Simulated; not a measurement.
**MnS (Rambergite) in P6_3mc, not its usual structure: which magnetic order is lowest**

A self-consistent run ends on one state, which hangs on the start. Several orders of MnS (Rambergite) in P6_3mc, not its usual structure are therefore started and their energies compared.

Main program and level: unnamed code; PBE with U = 4 eV on Mn d; plane-wave spin-polarised DFT, collinear, default PAW files, self-consistent single point.

The database entry behind the starting cell differs from later determinations by our own check (about 0.3 % short against later determinations), so it need not match the best structure at ambient conditions.

In doubt: warnings of the run leave room for a lower electronic state (step 2), so energies may not be the lowest and differences between runs may mislead.

### 1. The starting structure

It takes space group P6_3mc (No. 186, hexagonal). The conventional cell has a = 3.976 Å, b = 3.976 Å, c = 6.432 Å, α = 90.00°, β = 90.00°, γ = 120.00°. Nearest to Mn lie 4 S at 2.41 to 2.48 Å. S has 4 Mn at 2.41 to 2.48 Å nearest. Farther neighbours and most contacts between anions are not listed.

Structure file:

```cif
data_structure
_symmetry_space_group_name_H-M 'P 1'
_symmetry_Int_Tables_number 1
_cell_length_a 3.9760
_cell_length_b 3.9760
_cell_length_c 6.4320
_cell_angle_alpha 90.000
_cell_angle_beta 90.000
_cell_angle_gamma 120.000
_cell_volume 88.06
loop_
_atom_site_label
_atom_site_type_symbol
_atom_site_fract_x
_atom_site_fract_y
_atom_site_fract_z
_atom_site_occupancy
Mn1 Mn 0.33333 0.66667 0.00000 1
Mn2 Mn 0.66667 0.33333 0.50000 1
S3 S 0.33333 0.66667 0.38500 1
S4 S 0.66667 0.33333 0.88500 1
```

### 2. Start 1: ferro ++

The density is converged from the given moments; the state reached depends on that start.

All moments start parallel, the simplest order.

input.yaml reads:

```yaml
crystal:
  lattice:
    - [3.976, 0.0, 0.0]
    - [-1.988, 3.4433170054, 0.0]
    - [0.0, 0.0, 6.432]
  atoms:
    - { symbol: Mn, position: [0.3333333333, 0.6666666667, 0.0], spin: 4.5 }
    - { symbol: Mn, position: [0.6666666667, 0.3333333333, 0.5], spin: 4.5 }
    - { symbol: S, position: [0.3333333333, 0.6666666667, 0.385] }
    - { symbol: S, position: [0.6666666667, 0.3333333333, 0.885] }
magnetization:
  spin_polarized: true
kpoints:
  mp_grid: { grid: [10, 10, 6] }
hamiltonian:
  xc: pbe
  hubbard: { sites: [{ species: Mn, l: d, u_eff: 4.0 }] }
scf:
  occupations: { method: fermi_dirac, width: 0.1 }
checkpoint:
  write: ground.run
  compress: false
  write_wavefunctions: false
  write_every: 100000
```

Started as:

```console
$ dft run input.yaml --threads 2 --pin off --max-ram 5120MiB --backend cpu --events-out ev --progress --plain --runs-dir out
```

Numbers of over 12 decimals in the logs are rounded to 6 here.

The program printed:

```text
Mn: projections on atomic orbitals take those of the free atom [Ne] 3s2 3p6 3d5 4s2, of charge +0.00 (hamiltonian.pseudopotentials.projection_atoms); the dataset's partial waves leave at most 9.0e-7 of an orbital's norm unspanned inside its sphere
S: projections on atomic orbitals take those of the free atom [Ne] 3s2 3p4, of charge +0.00 (hamiltonian.pseudopotentials.projection_atoms); the dataset's partial waves leave at most 1.6e-7 of an orbital's norm unspanned inside its sphere
Engine: dft, aarch64-unknown-linux-gnu
Pseudopotentials: kind: paw
Pseudopotential: Mn, paw, valence charge 15, recommended cutoff 420 eV (normal), Mn.paw
Pseudopotential: S, paw, valence charge 6, recommended cutoff 420 eV (normal), S.paw
Functional definition: PBE
  parameter kappa = 0.804
  parameter beta = 0.066725
  exchange = pbe_x(kappa = kappa, mu = beta*pi^2/3)
  correlation = pbe_c(beta = beta)
Crystal: 4 atoms, lattice volume = 88.058 Å³
Basis set: ecut = 420 eV, 1761 PW (Γ)
Bands: 31, of which v1, the nominal top of the filled ones, is band 21 counted from 1 (20 counted from 0)
Symmetry: 12 space group operations
Space group: P63mc (ITA 186), of the structure as read, at distance tolerance 4.4e-5 Å
Magnetic group: BNS 186.203 (UNI 1433), of the structure as read, at distance tolerance 4.4e-5 Å
k-points: 56 of 600 (time reversal used)
Non-local potential: Mn, projectors of the file, l = 0: 3, l = 1: 2, l = 2: 3, l = 3: 1
Non-local potential: S, projectors of the file, l = 0: 2, l = 1: 2, l = 2: 2
PAW form: soft (Blöchl's): semilocal exchange-correlation on the pseudo side does not see the compensation charge
PAW one-centre angular grid: Mn, 590 points (default); XC on 64 Gauss nodes
PAW one-centre angular grid: S, 110 points (default); XC on 64 Gauss nodes
Initial density: superposition of atomic densities (chi_scale 0.1, normalization cell, long waves kept (reshape's long-wave potential 0.00 eV rms))
Starting moments: Σ|m| = 9 μB on 2 of 4 sites
Initial wavefunctions: pseudopotential atomic-orbital guess
Functional: x = pbe(κ = 0.804, μ = 0.219515), c = pbe(β = 0.066725)
SCF iter   1: F=—  HF=-9602.492759 eV  |F-HF|=—  |Δ(HF+E_count)|=         —  Δρ=5.51e-2 (↑5.51e-2 ↓2.66e-2)  dr2=4.18e0  dr2_m=4.11e-1  M=9.998 μB ∫|m|=9.998 μB  β_m=1.00  ethr=3.10e-3  ⟨swp⟩=5.5  Hψ=13404  notcnv=0
preconditioner: auto → Resta (q_TF=auto, 2.412 Å⁻¹)  ε∞=5.6  [insulator: Δε(μ)=0.904 eV  Ē_g=9.401 eV  σ=0.100 eV  W_gap=0.96  n_scr=22 (ndim 8)  ℏωp=20.2 eV  f_vac=0.005  D(μ)=0.02/eV (n_scr^D=0)  ε∞_Penn≈5.6]
spin=Collinear: Resta preconditioning applied to the charge; magnetization (m = ρ↑ − ρ↓) channel mixes plain (no charge-response kernel on spin).
SCF iter   2: F=—  HF=-9602.115517 eV  |F-HF|=—  |Δ(HF+E_count)|=   3.77e-1  Δρ=1.89e-2 (↑1.89e-2 ↓1.33e-2)  dr2=9.67e-1  dr2_m=2.30e-2  M=10.000 μB ∫|m|=10.000 μB  β_m=1.00  ethr=3.10e-3  ⟨swp⟩=2.6  Hψ=7587  notcnv=0  defer=118
SCF iter   3: F=—  HF=-9602.146396 eV  |F-HF|=—  |Δ(HF+E_count)|=   3.09e-2  Δρ=7.87e-3 (↑7.87e-3 ↓6.69e-3)  dr2=2.18e-1  dr2_m=4.88e-3  M=10.000 μB ∫|m|=10.000 μB  β_m=1.00  ethr=2.30e-3  ⟨swp⟩=2.3  Hψ=5229  notcnv=0  defer=118
SCF iter   4: F=—  HF=-9602.234010 eV  |F-HF|=—  |Δ(HF+E_count)|=   8.76e-2  Δρ=3.87e-3 (↑3.87e-3 ↓2.17e-3)  dr2=2.03e-2  dr2_m=1.31e-3  M=10.000 μB ∫|m|=10.000 μB  β_m=1.00  ethr=5.19e-4  ⟨swp⟩=2.2  Hψ=6073  notcnv=0  defer=101
SCF iter   5: F=—  HF=-9602.294600 eV  |F-HF|=—  |Δ(HF+E_count)|=   6.06e-2  Δρ=1.50e-3 (↑1.50e-3 ↓1.41e-3)  dr2=4.79e-3  dr2_m=2.22e-4  M=10.000 μB ∫|m|=10.000 μB  β_m=1.00  ethr=4.84e-5  ⟨swp⟩=2.5  Hψ=6079  notcnv=0  defer=101
SCF iter   6: F=—  HF=-9602.318471 eV  |F-HF|=—  |Δ(HF+E_count)|=   2.39e-2  Δρ=7.56e-4 (↑7.56e-4 ↓5.19e-4)  dr2=6.86e-4  dr2_m=2.82e-5  M=10.000 μB ∫|m|=10.000 μB  β_m=1.00  ethr=1.14e-5  ⟨swp⟩=2.0  Hψ=4808  notcnv=0  defer=101
SCF iter   7: F=—  HF=-9602.330272 eV  |F-HF|=—  |Δ(HF+E_count)|=   1.18e-2  Δρ=3.13e-4 (↑3.13e-4 ↓2.37e-4)  dr2=1.91e-4  dr2_m=1.51e-5  M=10.000 μB ∫|m|=10.000 μB  β_m=0.30  ethr=1.63e-6  ⟨swp⟩=2.0  Hψ=6201  notcnv=0  defer=101
Mixer restart at iter 7: flushing history
spin-set hold released at iteration 7 (site moments contracting): the magnetisation degrees of freedom join the quasi-Newton model from the next iteration; the mixer history was flushed
SCF iter   8: F=—  HF=-9602.335662 eV  |F-HF|=—  |Δ(HF+E_count)|=   5.39e-3  Δρ=1.95e-4 (↑1.71e-4 ↓1.95e-4)  dr2=8.63e-5  dr2_m=2.21e-6  M=10.000 μB ∫|m|=10.000 μB  β_m=0.65  ethr=4.55e-7  ⟨swp⟩=2.0  Hψ=5106  notcnv=0  defer=101
SCF iter   9: F=—  HF=-9602.341124 eV  |F-HF|=—  |Δ(HF+E_count)|=   5.46e-3  Δρ=3.08e-4 (↑3.08e-4 ↓8.41e-5)  dr2=7.81e-5  dr2_m=1.21e-5  M=10.000 μB ∫|m|=10.000 μB  β_m=0.55  ethr=2.05e-7  ⟨swp⟩=2.0  Hψ=5806  notcnv=0  defer=100
SCF iter  10: F=—  HF=-9602.341104 eV  |F-HF|=—  |Δ(HF+E_count)|=   1.99e-5  Δρ=4.04e-5 (↑4.04e-5 ↓3.43e-5)  dr2=5.49e-6  dr2_m=3.98e-7  M=10.000 μB ∫|m|=10.000 μB  β_m=0.78  ethr=1.86e-7  ⟨swp⟩=2.1  Hψ=5599  notcnv=0  defer=100
SCF iter  11: F=—  HF=-9602.341117 eV  |F-HF|=—  |Δ(HF+E_count)|=   1.29e-5  Δρ=2.30e-5 (↑2.30e-5 ↓1.69e-5)  dr2=1.94e-6  dr2_m=5.32e-8  M=10.000 μB ∫|m|=10.000 μB  β_m=0.89  ethr=1.31e-8  ⟨swp⟩=2.0  Hψ=4571  notcnv=0  defer=100
SCF iter  12: F=—  HF=-9602.341122 eV  |F-HF|=—  |Δ(HF+E_count)|=   5.86e-6  Δρ=5.05e-6 (↑5.05e-6 ↓4.26e-6)  dr2=1.18e-7  dr2_m=3.20e-9  M=10.000 μB ∫|m|=10.000 μB  β_m=0.94  ethr=4.62e-9  ⟨swp⟩=2.0  Hψ=4803  notcnv=0  defer=100
SCF iter  13: F=-9602.341123 eV  HF=-9602.341123 eV  |F-HF|=6.95e-9  |Δ(HF+E_count)|=   2.76e-7  Δρ=3.04e-6 (↑3.04e-6 ↓1.18e-6)  dr2=1.11e-8  dr2_m=9.04e-10  M=10.000 μB ∫|m|=10.000 μB  ethr=2.38e-10  ⟨swp⟩=2.1  Hψ=6292  notcnv=0
SCF 1 converged in 13 iterations: F = -9602.341123 eV  dr2 = 1.11e-8
  greatest PAW one-centre occupation: 1.003 electrons in one spin orbital (limit 2), on the Mn atom at site 1 (counted from 0), in its partial waves of l = 1
WARN: an SCF from antiferromagnetic starting moments (-4.54, 4.54, 0.00, 0.00 Bohr magnetons, atom by atom) was not made, by what the run has read of turns of its moments that order reads lower: the deck asks for what bars it, or types moments that do (magnetization.spin_polarized, in the input reference, names some of the keys), or the run goes by scf.lower_state_search: light, the default, which as a rule tries one only behind a close that has lost an order of both signs, or on which an open d or half-filled 4f shell of a PAW file has lost a moment that was set nearer to Hund's than to what is left; [rest of the remark cut]
SCF converged after 13 iterations
Magnetization: 10.0000 μB (26.0000 up, 16.0000 down)
Absolute magnetization: 10.0000 μB (∫|ρ↑−ρ↓|)
Spin contamination: 0.0274 ħ² per cell (⟨S²⟩ above its minimum at these occupations)
Per-site moments (μB) at R_I (Å): [(4.342827, 0.994857), (4.342827, 0.994857), (0.051638, 0.994857), (0.051638, 0.994857)]
Free energy (F): -9602.341123 eV
Harris-Foulkes:  -9602.341123 eV  (|F-HF|=6.95e-9)
Internal energy: -9602.341102 eV  (E = F + TS)
E sigma→0 (E₀):  -9602.341112 eV
Entropy (-TS):   -0.000021 eV (-0.005 meV/atom)
Fermi energy:    7.906510 eV
--- Per-component energies (eV) ---
  E_band       = -739.087483
  E_kinetic    = 809.437085
  E_local      = -5600.395184  (includes V_loc(G=0)·N_el)
  E_nonlocal   = 560.970371
  E_hartree    = 2295.886019
  E_xc         = -416.321860
  E_vxc        = -458.647289  (∫ρ·V_xc dr)
  E_hubbard    = 1.108252  (on-site DFT+U / exact-exchange correction)
  E_vhub       = -18.731686  (the Hubbard potential's part of the band-sum identity)
  E_paw        = -3812.497583  (= ΣΔE_a)
  E_vpaw       = -623.483228  (= ΣTr[D̂ρ^β])
  E_aug_tail   = -0.000016  (compensation charges beyond the density's cutoff)
  E_ewald      = -3440.528187
  E_smearing   = -0.000021  (= −TS)
  E_closure    = 0.000000  (closes the sum)
  Σ components = -9602.341123   (vs F -9602.341123, Δ=0.00e0)
Occupation matrices written to <dir>
```

Elapsed: 18 s, on 2 threads of Arm Neoverse V2, shared host; peak memory 0.5 GiB; 35 s of CPU time.

Site moment by atom:

```csv
atom,site moment (μB)
Mn1,4.34
Mn2,4.34
S3,0.05
S4,0.05
```

The run ends ferromagnetic, with moments up to 4.34 μB.

### 3. Start 2: antiferro q=(0,1/2,0) +−−+

Wavevectors q are in fractions of the reciprocal vectors of the first cell as typed.

Opposed moments come next; the k mesh has the same density, so that energies compare.

The shells start from the occupation matrices of the lowest run so far, in the hope that the orders share one orbital state.

This order needs a doubled cell of 8 atoms.

input.yaml reads:

```yaml
crystal:
  lattice:
    - [3.976, 0.0, 0.0]
    - [-3.976, 6.8866340108, 0.0]
    - [0.0, 0.0, 6.432]
  atoms:
    - { symbol: Mn, position: [0.3333333333, 0.3333333334, 0.0], spin: 4.5 }
    - { symbol: Mn, position: [0.3333333333, 0.8333333333, 0.0], spin: -4.5 }
    - { symbol: Mn, position: [0.6666666667, 0.1666666666, 0.5], spin: -4.5 }
    - { symbol: Mn, position: [0.6666666667, 0.6666666666, 0.5], spin: 4.5 }
    - { symbol: S, position: [0.3333333333, 0.3333333334, 0.385] }
    - { symbol: S, position: [0.3333333333, 0.8333333333, 0.385] }
    - { symbol: S, position: [0.6666666667, 0.1666666666, 0.885] }
    - { symbol: S, position: [0.6666666667, 0.6666666666, 0.885] }
magnetization:
  spin_polarized: true
kpoints:
  mp_grid: { grid: [10, 5, 6] }
hamiltonian:
  xc: pbe
  hubbard:
    occupation_matrices:
      a0_more:
        matrix:
          - [0.9932, 0.0, 0.0, 0.0, 0.0]
          - [0.0, 0.9955, 0.0, 0.0, 0.0017]
          - [0.0, 0.0, 0.9955, 0.0017, 0.0]
          - [0.0, 0.0, 0.0017, 0.9936, 0.0]
          - [0.0, 0.0017, 0.0, 0.0, 0.9936]
      a0_less:
        matrix:
          - [0.0727, 0.0, 0.0, 0.0, 0.0]
          - [0.0, 0.0369, 0.0, 0.0, -0.0212]
          - [0.0, 0.0, 0.0369, -0.0212, 0.0]
          - [0.0, 0.0, -0.0212, 0.0595, 0.0]
          - [0.0, -0.0212, 0.0, 0.0, 0.0595]
      a1_more:
        matrix:
          - [0.9932, 0.0, 0.0, 0.0, 0.0]
          - [0.0, 0.9955, 0.0, 0.0, -0.0017]
          - [0.0, 0.0, 0.9955, -0.0017, 0.0]
          - [0.0, 0.0, -0.0017, 0.9936, 0.0]
          - [0.0, -0.0017, 0.0, 0.0, 0.9936]
      a1_less:
        matrix:
          - [0.0727, 0.0, 0.0, 0.0, 0.0]
          - [0.0, 0.0369, 0.0, 0.0, 0.0212]
          - [0.0, 0.0, 0.0369, 0.0212, 0.0]
          - [0.0, 0.0, 0.0212, 0.0595, 0.0]
          - [0.0, 0.0212, 0.0, 0.0, 0.0595]
    sites:
      - { site: 0, l: d, u_eff: 4.0, starting_ns: [{ spin: up, occupation_matrix: a0_more }, { spin: down, occupation_matrix: a0_less }] }
      - { site: 1, l: d, u_eff: 4.0, starting_ns: [{ spin: up, occupation_matrix: a0_less }, { spin: down, occupation_matrix: a0_more }] }
      - { site: 2, l: d, u_eff: 4.0, starting_ns: [{ spin: up, occupation_matrix: a1_less }, { spin: down, occupation_matrix: a1_more }] }
      - { site: 3, l: d, u_eff: 4.0, starting_ns: [{ spin: up, occupation_matrix: a1_more }, { spin: down, occupation_matrix: a1_less }] }
scf:
  occupations: { method: fermi_dirac, width: 0.1 }
  lower_state_search: "off"
checkpoint:
  write: ground.run
  compress: false
  write_wavefunctions: false
  write_every: 100000
```

The program printed:

```text
[...]
Crystal: 8 atoms, lattice volume = 176.116 Å³
Basis set: ecut = 420 eV, 3479 PW (Γ)
Bands: 62, of which v1, the nominal top of the filled ones, is band 42 counted from 1 (41 counted from 0)
Symmetry: 4 space group operations
[...]
k-points: 72 of 300 (time reversal used)
[...]
Starting moments: Σ|m| = 18 μB on 4 of 8 sites
Starting magnetic order: antiferromagnet; a translation exchanges its spin sublattices: spin-degenerate at every k-point
[...]
WARN: the translation (0, 0.5, 0) carries every atom to within crystal.symmetry.tolerance of an atom of its element with the starting moment reversed, but both spin channels are solved: site 0 translated lies 7.07e-11 (fractional; 3.44e-10 Å) from site 1 (counted from 0 in this solve's list of atoms, which can differ from the deck's where the deck declares a space group, asks for a supercell or sets defects), and one [...]
SCF iter   1: F=—  HF=-19205.693131 eV  |F-HF|=—  |Δ(HF+E_count)|=         —  Δρ=4.33e-2 (↑4.33e-2 ↓4.33e-2)  dr2=9.73e0  dr2_m=5.32e-1  M=-0.000 μB ∫|m|=18.490 μB  β_m=1.00  ethr=3.10e-3  ⟨swp⟩=5.7  Hψ=33337  notcnv=0  defer=196
[...]
SCF iter  13: F=-19205.049680 eV  HF=-19205.049680 eV  |F-HF|=2.49e-8  |Δ(HF+E_count)|=   8.95e-7  Δρ=2.94e-6 (↑2.94e-6 ↓2.94e-6)  dr2=3.61e-8  dr2_m=2.58e-9  M=0.000 μB ∫|m|=19.307 μB  ethr=1.19e-10  ⟨swp⟩=3.0  Hψ=17410  notcnv=0
SCF 1 converged in 13 iterations: F = -19205.049680 eV  dr2 = 3.61e-8
[...]
SCF converged after 13 iterations
Magnetization: 0.0000 μB (42.0000 up, 42.0000 down)
Absolute magnetization: 19.3068 μB (∫|ρ↑−ρ↓|, with the PAW one-centre terms)
[...]
Per-site moments (μB) at R_I (Å): [(4.275641, 0.994857), (-4.275641, 0.994857), (-4.275641, 0.994857), (4.275641, 0.994857), (0.000179731, 0.994857), (-0.000179729, 0.994857), (-0.000179729, 0.994857), (0.000179731, 0.994857)]
Free energy (F): -19205.049680 eV
[...]
Internal energy: -19205.049680 eV  (E = F + TS)
E sigma→0 (E₀):  -19205.049680 eV
Entropy (-TS):   -0.000000 eV (-0.000 meV/atom)
Fermi energy:    7.625767 eV
[...]
--- Specified on-site occupations, and those of the state reported ---
  electrons in the specified blocks: 20.9476 specified, 21.0981 found
  site 1 (l=d) ↑: largest change of an orbital's occupation 0.0146; electrons 0.2655 specified, 0.3112 found; spectral distance 0.0216
[...]
site 3 (l=d) ↓: largest change of an orbital's occupation 0.0146; electrons 0.2655 specified, 0.3112 found; spectral distance 0.0216
[...]
Occupation matrices written to <dir>
```

Wall time 95 s (2 threads); peak memory 1.4 GiB.

Site moment by atom:

```csv
atom,site moment (μB)
Mn1,4.28
Mn2,-4.28
Mn3,-4.28
Mn4,4.28
S5,0.00
S6,0.00
S7,0.00
S8,0.00
```

The run ends antiferromagnetic, with moments up to 4.28 μB, 45.9 meV an atom below the first run in free energy.

### 4. Run 3 (antiferro +−)

A self-consistent run from these starting moments shows which magnetic state they lead to.

The shells start from the occupation matrices of the lowest run so far, in the hope that the orders share one orbital state.

input.yaml reads:

```yaml
crystal:
  lattice:
    - [3.976, 0.0, 0.0]
    - [-1.988, 3.4433170054, 0.0]
    - [0.0, 0.0, 6.432]
  atoms:
    - { symbol: Mn, position: [0.3333333333, 0.6666666667, 0.0], spin: 4.5 }
    - { symbol: Mn, position: [0.6666666667, 0.3333333333, 0.5], spin: -4.5 }
    - { symbol: S, position: [0.3333333333, 0.6666666667, 0.385] }
    - { symbol: S, position: [0.6666666667, 0.3333333333, 0.885] }
magnetization:
  spin_polarized: true
kpoints:
  mp_grid: { grid: [10, 10, 6] }
hamiltonian:
  xc: pbe
  hubbard:
    occupation_matrices:
      a0_more:
        matrix:
          - [0.9913, 0.0, 0.0002, 0.0002, 0.0]
          - [0.0, 0.9944, 0.0, 0.0, 0.0022]
          - [0.0002, 0.0, 0.9942, 0.0029, 0.0]
          - [0.0002, 0.0, 0.0029, 0.9913, 0.0]
          - [0.0, 0.0022, 0.0, 0.0, 0.9921]
      a0_less:
        matrix:
          - [0.0817, 0.0, -0.001, -0.0014, 0.0]
          - [0.0, 0.0451, 0.0, 0.0, -0.0217]
          - [-0.001, 0.0, 0.0442, -0.0257, 0.0]
          - [-0.0014, 0.0, -0.0257, 0.0712, 0.0]
          - [0.0, -0.0217, 0.0, 0.0, 0.069]
      a1_more:
        matrix:
          - [0.9913, 0.0, -0.0002, 0.0002, 0.0]
          - [0.0, 0.9944, 0.0, 0.0, -0.0022]
          - [-0.0002, 0.0, 0.9942, -0.0029, 0.0]
          - [0.0002, 0.0, -0.0029, 0.9913, 0.0]
          - [0.0, -0.0022, 0.0, 0.0, 0.9921]
      a1_less:
        matrix:
          - [0.0817, 0.0, 0.001, -0.0014, 0.0]
          - [0.0, 0.0451, 0.0, 0.0, 0.0217]
          - [0.001, 0.0, 0.0442, 0.0257, 0.0]
          - [-0.0014, 0.0, 0.0257, 0.0712, 0.0]
          - [0.0, 0.0217, 0.0, 0.0, 0.069]
    sites:
      - { site: 0, l: d, u_eff: 4.0, starting_ns: [{ spin: up, occupation_matrix: a0_more }, { spin: down, occupation_matrix: a0_less }] }
      - { site: 1, l: d, u_eff: 4.0, starting_ns: [{ spin: up, occupation_matrix: a1_less }, { spin: down, occupation_matrix: a1_more }] }
scf:
  occupations: { method: fermi_dirac, width: 0.1 }
  lower_state_search: "off"
checkpoint:
  write: ground.run
  compress: false
  write_wavefunctions: false
  write_every: 100000
```

The program printed:

```text
[...]
Free energy (F): -9602.455594 eV
[...]
Internal energy: -9602.455592 eV  (E = F + TS)
E sigma→0 (E₀):  -9602.455593 eV
Entropy (-TS):   -0.000001 eV (-0.000 meV/atom)
Fermi energy:    7.800062 eV
[...]
--- Specified on-site occupations, and those of the state reported ---
  electrons in the specified blocks: 10.5490 specified, 10.5220 found
[...]
Occupation matrices written to <dir>
[key lines of the parts left out:]
SCF converged after 13 iterations
Magnetization: 0.0000 μB (21.0000 up, 21.0000 down)
```

Run time: 56 s. Hardware: 2 threads; peak memory 0.98 GiB.

Site moment by atom:

```csv
atom,site moment (μB)
Mn1,4.30
Mn2,-4.30
S3,-0.02
S4,0.02
```

The run ends antiferromagnetic, with moments up to 4.30 μB, 28.6 meV an atom below the first run in free energy.

(Continued in part 2 of 2.)

[Logs and program files are shortened in this print: banners, set-up blocks, solver, clock and traceback lines can be left out without a mark of their own.]

[Logs are printed without paths, hosts, clocks, repeated set-up lines and the standing remarks that a program may print on its own settings, such as how far it seeks lower states.]

[Hosts, paths, dates, database ids (printed as entryN), source tags and the programs' standing remarks are cut or masked in the printed files.]

[Where a cell is said to come from a database of computed structures, the database is the Materials Project.]
